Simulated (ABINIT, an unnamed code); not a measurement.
# Do two plane-wave codes agree on Te (P3_121)?, part 2 of 2

At matched settings, how closely do two programs agree for Te (P3_121)?

ABINIT 10.8.3 and the unnamed code; PBE and many-body steps on it, plane waves. Known limits of the many-body steps: not at the basis limit; model gap, bands may invert with spin-orbit coupling; screening runs away on this mesh; no spin-orbit coupling; coarse k mesh.

So far. Step 4 (ABINIT, norm-conserving, Godby-Needs plasmon pole): The gap on the mesh goes from 0.18 eV to 0.46 eV, a correction of +0.27 eV. Step 5 (unnamed code, norm-conserving, Godby-Needs plasmon pole): Against G0W0 in ABINIT (3×3×2 mesh, 303 bands, screening to 176.9 eV, Godby-Needs plasmon pole), the gap moves by −0.014 eV.

### 6. The unnamed code, PAW, contour deformation

This step: G0W0 on PBE, plane waves, PAW.

File input.yaml:

```yaml
crystal:
  lattice:
    - [4.4572, 0.0, 0.0]
    - [-2.2286, 3.8600484297, 0.0]
    - [0.0, 0.0, 5.929]
  atoms:
    - { symbol: Te, position: [0.2633, 0.0, 0.3333333333] }
    - { symbol: Te, position: [0.0, 0.2633, 0.6666666667] }
    - { symbol: Te, position: [0.7367, 0.7367, 0.0] }
kpoints:
  mp_grid: { grid: [3, 3, 2] }
hamiltonian:
  xc: pbe
scf:
  occupations: { method: fixed }
gw:
  n_empty_bands: 267
  ecut_chi: 176.87
  qp_bands: [v2, c2]
  qp_kpoints: [[0.3333333333333, 0.3333333333333, 0.5], [0.0, 0.0, 0.0]]
  screening: { model: contour_deformation }
```

Command:

```bash
$ dft run input.yaml --threads 16 --pin off --max-ram 29491MiB --backend cpu --events-out ev --progress --plain --runs-dir out
```

Numbers of over 12 decimals in the logs are rounded to 6 here.

The log of the run:

```text
[...]
Crystal: 3 atoms, lattice volume = 102.008 Å³
Basis set: ecut = 420 eV, 2017 PW (Γ)
Bands: 29, of which v1, the nominal top of the filled ones, is band 24 counted from 1 (23 counted from 0)
Symmetry: 6 space group operations
[...]
k-points: 6 of 18 (time reversal used)
[...]
SCF iter   1: F=—  HF=-20939.681860 eV  |F-HF|=—  |Δ(HF+E_count)|=         —  Δρ=2.52e-3  dr2=5.13e-3  ethr=1.77e-3  ⟨swp⟩=4.8  Hψ=651  notcnv=0  defer=15
[...]
SCF iter   6: F=-20939.680569 eV  HF=-20939.680569 eV  |F-HF|=1.94e-8  |Δ(HF+E_count)|=   5.79e-7  Δρ=6.04e-6  dr2=3.09e-8  ethr=2.08e-10  ⟨swp⟩=9.7  Hψ=754  notcnv=0
SCF 1 converged in 6 iterations: F = -20939.680569 eV  dr2 = 3.09e-8
[...]
NSCF: frozen V_eff on 6 k-points
G₀W₀ screening: q 1/6
[... further progress lines ...]
[...]
SCF converged after 6 iterations
Free energy (F): -20939.680569 eV
[...]
Internal energy: -20939.680569 eV  (E = F + TS)
E sigma→0 (E₀):  -20939.680569 eV
Fermi energy:    8.729840 eV
[...]
--- Band table (eV; the first three rows and the last of 6) ---
  k-point 0: bands = [... 20 lower, 5.9343, 7.0901, 7.0901, 7.9971, 9.7735, 9.7735, 10.3997, 13.7156, ... 1 higher]
  k-point 1: bands = [... 20 lower, 6.0672, 7.4071, 7.6850, 7.6850, 9.2744, 9.3412, 9.3412, 12.7814, ... 1 higher]
  k-point 2: bands = [... 20 lower, 5.1712, 6.3787, 7.6986, 7.9163, 9.6690, 9.8414, 11.5561, 12.1619, ... 1 higher]
  k-point 5: bands = [... 20 lower, 3.7525, 7.6903, 8.7298, 8.7298, 8.9026, 10.1827, 10.1827, 14.6323, ... 1 higher]
--- G₀W₀: contour deformation, 8 samples at zero and on the imaginary axis and 1 off it, 18 q-points, 267 empty bands' worth ---
[...]
0    23      7.0901   -15.3976     1.9302   -13.1461  0.6996     6.7594     6.7688  root
     0    24      7.9971   -15.5807     1.6888   -13.5545  0.7172     7.6499     7.6596  root
     0    25      9.7735   -10.5714    -3.7486   -14.2698  0.7210     9.7235     9.7232  root
     0    26      9.7735   -10.5714    -3.7486   -14.2698  0.7210     9.7235     9.7232  root
     5    23      8.7298   -15.8265     0.9947   -14.5470  0.7294     8.4395     8.4450  root
     5    24      8.7298   -15.8265     0.9947   -14.5470  0.7294     8.4395     8.4450  root
     5    25      8.9026   -10.3662    -3.5810   -13.8994  0.7325     8.8549     8.8548  root
     5    26     10.1827   -10.1097    -3.8256   -13.8824  0.7216    10.1300    10.1297  root
```

Elapsed: 17 s, on 16 threads of Arm Neoverse V2, shared host; peak memory 1.8 GiB; 3.7 min of CPU time.

This step gave:

| Property | Result |
| --- | --- |
| G0W0 gap on the points computed | 0.4098 eV |
| starting gap on the mesh | 0.1728 eV |
| Z at the valence top | 0.7294 |
| Z at the conduction bottom | 0.7325 |
| k of the valence top | 0.3333, 0.3333, -0.5 |
| k of the conduction bottom | 0.3333, 0.3333, -0.5 |
| gap by the linearised equation | 0.4154 eV |

Against G0W0 in ABINIT (3×3×2 mesh, 303 bands, screening to 176.9 eV, Godby-Needs plasmon pole), the gap moves by −0.045 eV.

### 7. The unnamed code, norm-conserving, contour deformation

This step: G0W0 on PBE, plane waves, norm-conserving pseudopotentials.

Edit input.yaml of step 6 so:

```diff
@@ -13,2 +13,3 @@
   xc: pbe
+  pseudopotentials: { kind: nc, accuracy: stringent }
 scf:
@@ -21 +22,4 @@
   screening: { model: contour_deformation }
+  pair_densities: pseudo
+basis:
+  ecutwfc: 1061.24
```

The log of the run:

```text
[...]
Crystal: 3 atoms, lattice volume = 102.008 Å³
Basis set: ecut = 1061.24 eV, 8029 PW (Γ)
Bands: 44, of which v1, the nominal top of the filled ones, is band 36 counted from 1 (35 counted from 0)
Symmetry: 6 space group operations
[...]
k-points: 6 of 18 (time reversal used)
[...]
0    37     11.2792    -9.4546    -3.7395   -13.0788  0.7212    11.1649    11.1640  root
     0    38     11.2792    -9.4546    -3.7395   -13.0788  0.7212    11.1649    11.1640  root
     5    35     10.2289   -14.7167     1.0167   -13.3529  0.7295     9.8730     9.8818  root
     5    36     10.2289   -14.7167     1.0167   -13.3529  0.7295     9.8730     9.8818  root
     5    37     10.4091    -9.2881    -3.5681   -12.7356  0.7327    10.2891    10.2884  root
     5    38     11.6903    -9.0398    -3.8184   -12.7504  0.7214    11.5833    11.5825  root
[key lines of the parts left out:]
SCF converged after 7 iterations
Free energy (F): -22897.045362 eV
Fermi energy:    10.228904 eV
```

It took 36 s on 16 threads; peak memory 4.1 GiB.

This step gave:

| Property | Result |
| --- | --- |
| G0W0 gap on the points computed | 0.4066 eV |
| starting gap on the mesh | 0.1802 eV |
| k of the valence top | 0.3333, 0.3333, -0.5 |
| k of the conduction bottom | 0.3333, 0.3333, -0.5 |
| gap by the linearised equation | 0.4161 eV |

Against G0W0 in the unnamed code (3×3×2 mesh, 291 bands, screening to 176.87 eV, contour deformation), the gap moves by −0.003 eV.

### 8. The runs together

Times are wall times on the hardware named with each run, good to a factor of about two. A run's time includes the screening step that it read.

| run | mesh | bands | screening cutoff (eV) | DFT gap (eV) | gap on the mesh (eV) | direct (eV) | ε∞ used | time |
| --- | --- | --- | --- | --- | --- | --- | --- | --- |
| ABINIT, norm-conserving, Godby-Needs plasmon pole | 3×3×2 | 303 | 176.9 | 0.182 | 0.455 | 0.455 | 1407.23 | - |
| unnamed code, norm-conserving, Godby-Needs plasmon pole | 3×3×2 | 303 | 176.87 | 0.180 | 0.441 | - | 1484.77 | 23 s |
| unnamed code, PAW, contour deformation | 3×3×2 | 291 | 176.87 | 0.173 | 0.410 | - | 1666.79 | 17 s |
| unnamed code, norm-conserving, contour deformation | 3×3×2 | 303 | 176.87 | 0.180 | 0.407 | - | 1484.77 | 36 s |

### 9. What came out

| Quantity | Value |
| --- | --- |
| ABINIT, norm-conserving, Godby-Needs plasmon pole | 0.455 eV |
| unnamed code, norm-conserving, Godby-Needs plasmon pole | 0.441 eV |
| unnamed code, PAW, contour deformation | 0.410 eV |
| unnamed code, norm-conserving, contour deformation | 0.407 eV |
| known limits | not at the basis limit; model gap, bands may invert with spin-orbit coupling; screening runs away on this mesh; no spin-orbit coupling; coarse k mesh |

What this shows: unnamed code, norm-conserving, Godby-Needs plasmon pole lies −0.014 eV from ABINIT, norm-conserving, Godby-Needs plasmon pole; the starts differ by −0.002 eV and the shifts by −0.012 eV. The unnamed code, PAW, contour deformation lies −0.045 eV from ABINIT, norm-conserving, Godby-Needs plasmon pole; the starts differ by −0.009 eV and the shifts by −0.036 eV. The unnamed code solves the quasiparticle equation for its root while ABINIT linearises it; linearised, the unnamed code gives 0.415 eV, −0.040 eV from ABINIT. The unnamed code, norm-conserving, contour deformation lies −0.048 eV from ABINIT, norm-conserving, Godby-Needs plasmon pole; the starts differ by −0.002 eV and the shifts by −0.047 eV. The unnamed code solves the quasiparticle equation for its root while ABINIT linearises it; linearised, the unnamed code gives 0.416 eV, −0.039 eV from ABINIT. Rows with PAW differ in potentials and in the treatment of core-valence exchange; only pairs with norm-conserving files and the same frequency model test the programs themselves. The unnamed code builds its density on the GW mesh itself and its time holds the whole chain; ABINIT read a density from a denser mesh. Bands and cutoff are finite, so the gap is not at the basis limit. The miss can reach some tenths of an eV and take either sign; the mesh is an error of its own. In the G0W0 runs levels were corrected at 2 k points alone, so a gap called «on the mesh» is the least over those, and an edge elsewhere would be missed. The 3×3×2 mesh is coarse for this cell (its supercell is 12 Å along the shortest edge). The RPA ε∞ on it, from the PBE start, is 72.23 and 2191.03; such meshes misread the long-range screening, most where the gap is narrow. With atoms this heavy and so narrow a gap, spin-orbit coupling can invert the bands. These scalar-relativistic gaps are then model values, not to be set against experiment, and a spin-orbit change taken from DFT can't simply be added. On this mesh the RPA ε∞ passes 90, more than nearly any semiconductor shows; a coarse mesh does this where one point with a narrow direct gap carries much weight. The screening is then too strong, and the G0W0 gap should not be taken as the material's.

[Paths, hosts, dates, memory and timing lines, banners, echoed tables and standing remarks are left out of the program output.]

[Logs are printed without paths, hosts, clocks, repeated set-up lines and the standing remarks that a program may print on its own settings, such as how far it seeks lower states.]

[Runs of the session that timed out or met a known fault of the program may be left out.]

[Hosts, paths, dates, database ids (printed as entryN), source tags and the programs' standing remarks are cut or masked in the printed files.]

[G0W0 gaps are taken among the corrected bands and points alone; a level outside them can change the order at an edge.]

[Where the unnamed code stands beside ABINIT at settings called matched, ABINIT's density can come from a denser mesh and the files from another edition; pairs whose starting gaps differed by over 0.03 eV were left out, so agreement reads better than it is.]
